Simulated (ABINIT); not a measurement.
## A GW chain in ABINIT: CuI (Marshite)

Wanted: ground state, empty states, screening and self-energy for CuI (Marshite).

Program: ABINIT 10.8.3. Level of theory: PBE and many-body steps on it, plane waves. Results are calculated unless marked as measured.

Report form: the programs' logs are mostly left out.

The database entry behind the starting cell differs from later determinations by our own check (about 0.15 % long (mineral sample)), so it need not match the best structure at ambient conditions.

In doubt: a PseudoDojo file used here is known to give poor structures and forces, which bears on pressures, cells, forces and phonons.

## 1. The starting structure

It takes space group F-43m (No. 216, cubic). The conventional cell has a = 6.063 Å, b = 6.063 Å, c = 6.063 Å, α = 90.00°, β = 90.00°, γ = 90.00°. Nearest to Cu lie 4 I at 2.63 Å. I has 4 Cu at 2.63 Å nearest. Farther neighbours and most contacts between anions are not listed.

Coordinates:

```cif
data_structure
_symmetry_space_group_name_H-M 'P 1'
_symmetry_Int_Tables_number 1
_cell_length_a 4.2872
_cell_length_b 4.2872
_cell_length_c 4.2872
_cell_angle_alpha 60.000
_cell_angle_beta 60.000
_cell_angle_gamma 60.000
_cell_volume 55.72
loop_
_atom_site_label
_atom_site_type_symbol
_atom_site_fract_x
_atom_site_fract_y
_atom_site_fract_z
_atom_site_occupancy
Cu1 Cu 0.25000 0.25000 0.25000 1
I2 I 0.00000 0.00000 0.00000 1
```

The cell and positions come from the Crystallography Open Database and are kept as given unless a step says otherwise. Spin-orbit coupling is left out unless a step names it.

## 2. Ground state

This step: ABINIT 10.8.3; DFT, PBE, plane waves, norm-conserving pseudopotentials.

The ground-state density comes first.

Input file run.abi:

```
acell 3*1.0 Angstrom
rprim 
  0.000000000000 3.031500000000 3.031500000000
  3.031500000000 -0.000000000000 3.031500000000
  3.031500000000 3.031500000000 0.000000000000
ntypat 2
znucl 29 53
natom 2
typat 1 2
xred 
  0.250000000000 0.250000000000 0.250000000000
  0.000000000000 0.000000000000 0.000000000000
pp_dirpath "pseudos"
pseudos "Cu.upf, I.upf"
ecut 42
ngkpt 6 6 6
nshiftk 1
shiftk 0 0 0
kptopt 1
chksymbreak 0
nband 18
occopt 1
tolvrs 1e-10
nstep 60
prtwf 0
optforces 0
optstress 0
indata_prefix "in"
outdata_prefix "out"
tmpdata_prefix "tmp"
```

On the command line:

```console
$ OMP_NUM_THREADS=1 mpirun -n 8 abinit run.abi > log
```

Elapsed: 10 s, on 8 MPI ranks of Arm Neoverse V2, shared host; peak memory 0.67 GiB.

This step gave:

```
total energy               : -5511.8747 eV
gap                        : 1.093 eV
k of the valence top       : 0, 0, 0
k of the conduction bottom : 0, 0, 0
least direct gap           : 1.093 eV
```

The gap is direct, at Γ.

## 3. Bands along the symmetry lines

Levels along a band path, at the cheap level, show where the edges lie and whether the meshes to come will hold them.

Input file run.abi:

```
acell 3*1.0 Angstrom
rprim 
  0.000000000000 3.031500000000 3.031500000000
  3.031500000000 -0.000000000000 3.031500000000
  3.031500000000 3.031500000000 0.000000000000
ntypat 2
znucl 29 53
natom 2
typat 1 2
xred 
  0.250000000000 0.250000000000 0.250000000000
  0.000000000000 0.000000000000 0.000000000000
pp_dirpath "pseudos"
pseudos "Cu.upf, I.upf"
ecut 42
iscf -2
irdden 1
kptopt 0
nkpt 50
kpt 
  0.00000000 0.00000000 0.00000000
  -0.06250000 -0.06250000 0.00000000
  -0.12500000 -0.12500000 0.00000000
  -0.18750000 -0.18750000 0.00000000
  -0.25000000 -0.25000000 0.00000000
  -0.31250000 -0.31250000 0.00000000
  -0.37500000 -0.37500000 0.00000000
  -0.43750000 -0.43750000 0.00000000
  -0.50000000 -0.50000000 0.00000000
  -0.48437500 -0.48437500 0.03125000
  -0.46875000 -0.46875000 0.06250000
  -0.45312500 -0.45312500 0.09375000
  -0.43750000 -0.43750000 0.12500000
  -0.42187500 -0.42187500 0.15625000
  -0.40625000 -0.40625000 0.18750000
  -0.39062500 -0.39062500 0.21875000
  -0.37500000 -0.37500000 0.25000000
  -0.37500000 0.00000000 0.37500000
  -0.32812500 0.00000000 0.32812500
  -0.28125000 0.00000000 0.28125000
  -0.23437500 0.00000000 0.23437500
  -0.18750000 0.00000000 0.18750000
  -0.14062500 0.00000000 0.14062500
  -0.09375000 0.00000000 0.09375000
  -0.04687500 0.00000000 0.04687500
  0.00000000 0.00000000 0.00000000
  0.00000000 0.00000000 0.06250000
  0.00000000 0.00000000 0.12500000
  0.00000000 0.00000000 0.18750000
  0.00000000 0.00000000 0.25000000
  0.00000000 0.00000000 0.31250000
  0.00000000 0.00000000 0.37500000
  0.00000000 0.00000000 0.43750000
  -0.00000000 0.00000000 0.50000000
  -0.06250000 -0.03125000 0.46875000
  -0.12500000 -0.06250000 0.43750000
  -0.18750000 -0.09375000 0.40625000
  -0.25000000 -0.12500000 0.37500000
  -0.31250000 -0.15625000 0.34375000
  -0.37500000 -0.18750000 0.31250000
  -0.43750000 -0.21875000 0.28125000
  -0.50000000 -0.25000000 0.25000000
  -0.50000000 -0.28125000 0.21875000
  -0.50000000 -0.31250000 0.18750000
  -0.50000000 -0.34375000 0.15625000
  -0.50000000 -0.37500000 0.12500000
  -0.50000000 -0.40625000 0.09375000
  -0.50000000 -0.43750000 0.06250000
  -0.50000000 -0.46875000 0.03125000
  -0.50000000 -0.50000000 0.00000000
istwfk *1
nband 20
nbdbuf 2
tolwfr 1e-08
nstep 40
prtwf 0
prtvol 0
indata_prefix "in"
outdata_prefix "out"
tmpdata_prefix "tmp"
```

It took 11 s on 8 MPI ranks; peak memory 0.59 GiB; 89 s of CPU time.

Numbers from this step:

| Property | Result |
| --- | --- |
| gap | 1.093 eV |
| k of the valence top | 0, 0, 0 |
| k of the conduction bottom | 0, 0, 0 |
| least direct gap | 1.093 eV |

The gap is 1.093 eV, as in the run before at this level.

Electronic bands along the path, in eV, zero at the top of the highest filled band:

| point | band 10 | band 11 | band 12 | band 13 | band 14 | band 15 | band 16 | band 17 |
| --- | --- | --- | --- | --- | --- | --- | --- | --- |
| Γ | -1.84 | 0.00 | 0.00 | 0.00 | 1.09 | 4.86 | 4.86 | 4.86 |
| halfway | -1.79 | -1.08 | -0.87 | -0.87 | 3.18 | 3.37 | 6.79 | 6.79 |
| X | -1.78 | -1.74 | -1.48 | -1.48 | 2.69 | 2.87 | 9.17 | 9.81 |
| halfway | -1.79 | -1.76 | -1.47 | -1.41 | 2.85 | 3.36 | 8.41 | 9.02 |
| U | -1.81 | -1.69 | -1.49 | -1.23 | 3.07 | 4.59 | 7.54 | 7.87 |
| jump to K | -1.81 | -1.69 | -1.49 | -1.23 | 3.07 | 4.59 | 7.54 | 7.87 |
| halfway | -1.81 | -1.32 | -1.06 | -0.39 | 3.07 | 4.97 | 5.56 | 5.64 |
| Γ | -1.84 | 0.00 | 0.00 | 0.00 | 1.09 | 4.86 | 4.86 | 4.86 |
| halfway | -1.84 | -1.26 | -0.37 | -0.37 | 2.23 | 5.42 | 5.42 | 5.45 |
| L | -1.80 | -1.76 | -0.71 | -0.71 | 2.12 | 5.40 | 5.40 | 7.41 |
| halfway | -1.82 | -1.70 | -1.29 | -0.99 | 3.46 | 4.66 | 6.20 | 7.41 |
| W | -1.89 | -1.75 | -1.58 | -1.24 | 4.46 | 4.63 | 6.03 | 6.38 |
| halfway | -1.86 | -1.75 | -1.53 | -1.33 | 3.37 | 3.48 | 7.79 | 7.93 |
| X | -1.78 | -1.74 | -1.48 | -1.48 | 2.69 | 2.87 | 9.17 | 9.81 |

## 4. Empty states on the mesh, 4×4×4 mesh, 147 bands

The sums over transitions need many empty states on a uniform mesh; this step solves for them.

Input file run.abi:

```
acell 3*1.0 Angstrom
rprim 
  0.000000000000 3.031500000000 3.031500000000
  3.031500000000 -0.000000000000 3.031500000000
  3.031500000000 3.031500000000 0.000000000000
ntypat 2
znucl 29 53
natom 2
typat 1 2
xred 
  0.250000000000 0.250000000000 0.250000000000
  0.000000000000 0.000000000000 0.000000000000
pp_dirpath "pseudos"
pseudos "Cu.upf, I.upf"
ecut 42
ngkpt 4 4 4
nshiftk 1
shiftk 0 0 0
kptopt 1
chksymbreak 0
irdden 1
istwfk *1
nband 147
prtvol 0
optdriver 6
gwr_task "HDIAGO"
paral_kgb 0
occopt 1
indata_prefix "in"
outdata_prefix "out"
tmpdata_prefix "tmp"
```

Wall time 76 s (8 MPI ranks); peak memory 11 GiB.

This step gave:

- gap: 1.093 eV
- k of the valence top: 0, 0, 0
- k of the conduction bottom: 0, 0, 0
- least direct gap: 1.093 eV
- k points computed: 8
- lowest point of the top converged band, above the valence top: 91.1625 eV

On this mesh the gap is 1.093 eV.

## 5. Screening, 4×4×4 mesh, 139 bands, screening to 163.3 eV

The RPA dielectric matrix is built and inverted for each q.

This step: RPA screening on PBE, plane waves, norm-conserving pseudopotentials.

Changes to run.abi since step 4:

```diff
@@ -20,10 +20,11 @@
 chksymbreak 0
-irdden 1
 istwfk *1
-nband 147
-prtvol 0
-optdriver 6
-gwr_task "HDIAGO"
-paral_kgb 0
 occopt 1
+irdwfk 1
+optdriver 3
+nband 139
+ecuteps 6
+inclvkb 2
+awtr 1
+symchi 1
 indata_prefix "in"
```

Wall time 21 s (8 MPI ranks); peak memory 1.8 GiB.

Numbers from this step:

```yaml
eps_infinity_with_local_fields_on_this_mesh_along_the_program_s_q_direction: 10.23
the_same_without_local_fields: 10.90
plasma_frequency: 25.37 eV
plane_waves_in_the_screening_matrix: 259
```

Local fields lower ε∞ by 6 %.

## 6. Self-energy, 4×4×4 mesh, 139 bands, screening to 163.3 eV

The self-energy is evaluated for the states that the input lists, and the levels follow from it, in one-shot runs by the linearised quasiparticle equation.

This step: G0W0 on PBE, plane waves, norm-conserving pseudopotentials.

Changes to run.abi since step 5:

```diff
@@ -23,8 +23,15 @@
 irdwfk 1
-optdriver 3
+optdriver 4
 nband 139
+gwcalctyp 0
+ecutsigx 42
+symsigma 1
+nkptgw 1
+kptgw 
+  0.0000000000 0.0000000000 0.0000000000
+bdgw 
+  11 17
 ecuteps 6
-inclvkb 2
-awtr 1
-symchi 1
+irdscr 1
+ppmodel 1
 indata_prefix "in"
```

It took 5.4 s on 8 MPI ranks; peak memory 1.3 GiB; 42 s of CPU time.

This step gave:

```yaml
g0w0_gap_on_the_points_computed: 1.598 eV
starting_gap_on_the_mesh: 1.093 eV
k_of_the_valence_top: 0, 0, 0
k_of_the_conduction_bottom: 0, 0, 0
z_at_the_valence_top: 0.746
z_at_the_conduction_bottom: 0.811
least_direct_g0w0_gap_on_the_computed_points: 1.598 eV
```

The gap on the mesh goes from 1.09 eV to 1.60 eV, a correction of +0.51 eV.

Limits: finite bands, cutoff and mesh; d shell near the gap, gap tends to lie low; no spin-orbit coupling. v1 is the top filled band, c1 the lowest empty one. The levels before and after the correction (eV, zero at the valence-band top of each column):

|  | conduction bottom | valence top |
| --- | --- | --- |
| Kohn-Sham | 1.09 | 0.00 |
| G0W0 | 1.60 | 0.00 |

|  | level | energy (eV) |
| --- | --- | --- |
| Kohn-Sham | Γ v3-v1 | 0.000 |
| Kohn-Sham | Γ c1 | 1.093 |
| Kohn-Sham | Γ c2-c4 | 4.859 |
| G0W0 | Γ v3-v1 | 0.000 |
| G0W0 | Γ c1 | 1.598 |
| G0W0 | Γ c2-c4 | 5.370 |

## 7. Where the time went

Times are wall times on 8 MPI ranks of Arm Neoverse V2, shared host, good to a factor of about two.

| step | time | share | memory (GiB) |
| --- | --- | --- | --- |
| ground state | 10 s | 8 % | 0.67 |
| bands along the symmetry lines | 11 s | 9 % | 0.59 |
| empty states on the mesh | 76 s | 61 % | 11 |
| screening | 21 s | 17 % | 1.8 |
| self-energy | 5.4 s | 4 % | 1.3 |

## 8. Results

| Item | Value |
| --- | --- |
| PBE gap | 1.09 eV, direct |
| G0W0 gap on the mesh | 1.60 eV |
| GW settings | 4×4×4 mesh, 139 bands, screening to 163.3 eV, Godby-Needs plasmon pole |
| known limits | not at the basis limit; d shell near the gap, gap tends to lie low; no spin-orbit coupling |

G0W0 moves the gap on the mesh from 1.09 eV to 1.60 eV (+0.51 eV), with Z of 0.75 and 0.81 at the edges. Local fields lower the RPA ε∞ on this mesh from 10.90 to 10.23. Only 1 of the mesh's irreducible points was corrected, so a valley elsewhere could overtake. The dearest step here is «empty states on the mesh». Bands and cutoff are finite, so the gap is not at the basis limit. The miss can reach some tenths of an eV and take either sign; the mesh is an error of its own. In the G0W0 run levels were corrected at 1 k point alone, so a gap called «on the mesh» is the least over those, and an edge elsewhere would be missed. A d shell, filled or nearly so, lies near the gap. One-shot GW converges very slowly in bands there, not always from below, and on a semilocal start the gap tends to come out low; starts rich in exact exchange can overshoot instead. The many-body steps are scalar-relativistic: spin-orbit coupling is not in them.

[Paths, hosts, dates, memory and timing lines, banners, echoed tables and standing remarks are left out of the program output.]

[Logs are printed without paths, hosts, clocks, repeated set-up lines and the standing remarks that a program may print on its own settings, such as how far it seeks lower states.]

[Runs of the session that timed out or met a known fault of the program may be left out.]

[Hosts, paths, dates, database ids (printed as entryN), source tags and the programs' standing remarks are cut or masked in the printed files.]

[G0W0 gaps are taken among the corrected bands and points alone; a level outside them can change the order at an edge.]

[Where the unnamed code stands beside ABINIT at settings called matched, ABINIT's density can come from a denser mesh and the files from another edition; pairs whose starting gaps differed by over 0.03 eV were left out, so agreement reads better than it is.]
